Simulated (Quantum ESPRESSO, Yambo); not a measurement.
CdTe (F-43m), treated twice.

The database entry behind the starting cell differs from later determinations by our own check (an axis about 1.1 % short against later determinations), so it need not match the best structure at ambient conditions.

Symmetry: F-43m, No. 216, cubic system. Conventional cell: a = 6.410 Å, b = 6.410 Å, c = 6.410 Å, α = 90.00°, β = 90.00°, γ = 90.00°. Nearest to Cd lie 4 Te at 2.78 Å. Nearest to Te lie 4 Cd at 2.78 Å. Farther neighbours and most contacts between anions are not listed.

```
Cd Te
1.0
     0.00000    3.20500    3.20500
     3.20500    0.00000    3.20500
     3.20500    3.20500    0.00000
Cd Te
1 1
Direct
  0.00000 0.00000 0.00000
  0.25000 0.25000 0.25000
```

The cell and positions come from the Crystallography Open Database and are kept as given unless a step says otherwise. Spin-orbit coupling is left out unless a run names it.

The first (Yambo, G0W0 on PBE, norm-conserving files, 4×4×4 mesh, 119 bands, screening to 149.7 eV, Godby-Needs plasmon pole) moved the gap on the mesh from 0.87 eV to 1.65 eV.

**Question.** What gap does the second give (Yambo, evGW on PBE, norm-conserving files, 4×4×4 mesh, 119 bands, screening to 149.7 eV, Godby-Needs plasmon pole, carried to self-consistency)?

1.91 eV, that is +0.26 eV from the first. Updating W too weakens the screening and widens the gap further.

The 4×4×4 mesh is coarse for this cell, which bears on the long-range parts of exchange and screening.

The many-body steps are scalar-relativistic: spin-orbit coupling is not in them.

Measured cost of this study's runs, whether or not they are used above (PBE, CdTe, 2 atoms, cutoff 94 Ry), all on 4 MPI ranks of Arm Neoverse V1, shared host:

| program | run | k-mesh | bands | runs | wall time |
| --- | --- | --- | --- | --- | --- |
| Quantum ESPRESSO's pw.x | SCF | 6×6×6 | – | 1 | 18 s |
| Quantum ESPRESSO's pw.x | states at fixed density | 4×4×4 | 119 | 1 | 22 s |

Each time is that of one step. Some steps read the files of earlier runs, which need not all be listed here.

[Paths, hosts, dates, memory and timing lines, banners, echoed tables and standing remarks are left out of the program output.]

[Logs are printed without paths, hosts, clocks, repeated set-up lines and the standing remarks that a program may print on its own settings, such as how far it seeks lower states.]

[Runs of the session that timed out or met a known fault of the program may be left out.]

[Hosts, paths, dates, database ids (printed as entryN), source tags and the programs' standing remarks are cut or masked in the printed files.]

[This study's Quantum ESPRESSO runs used version 7.5.]
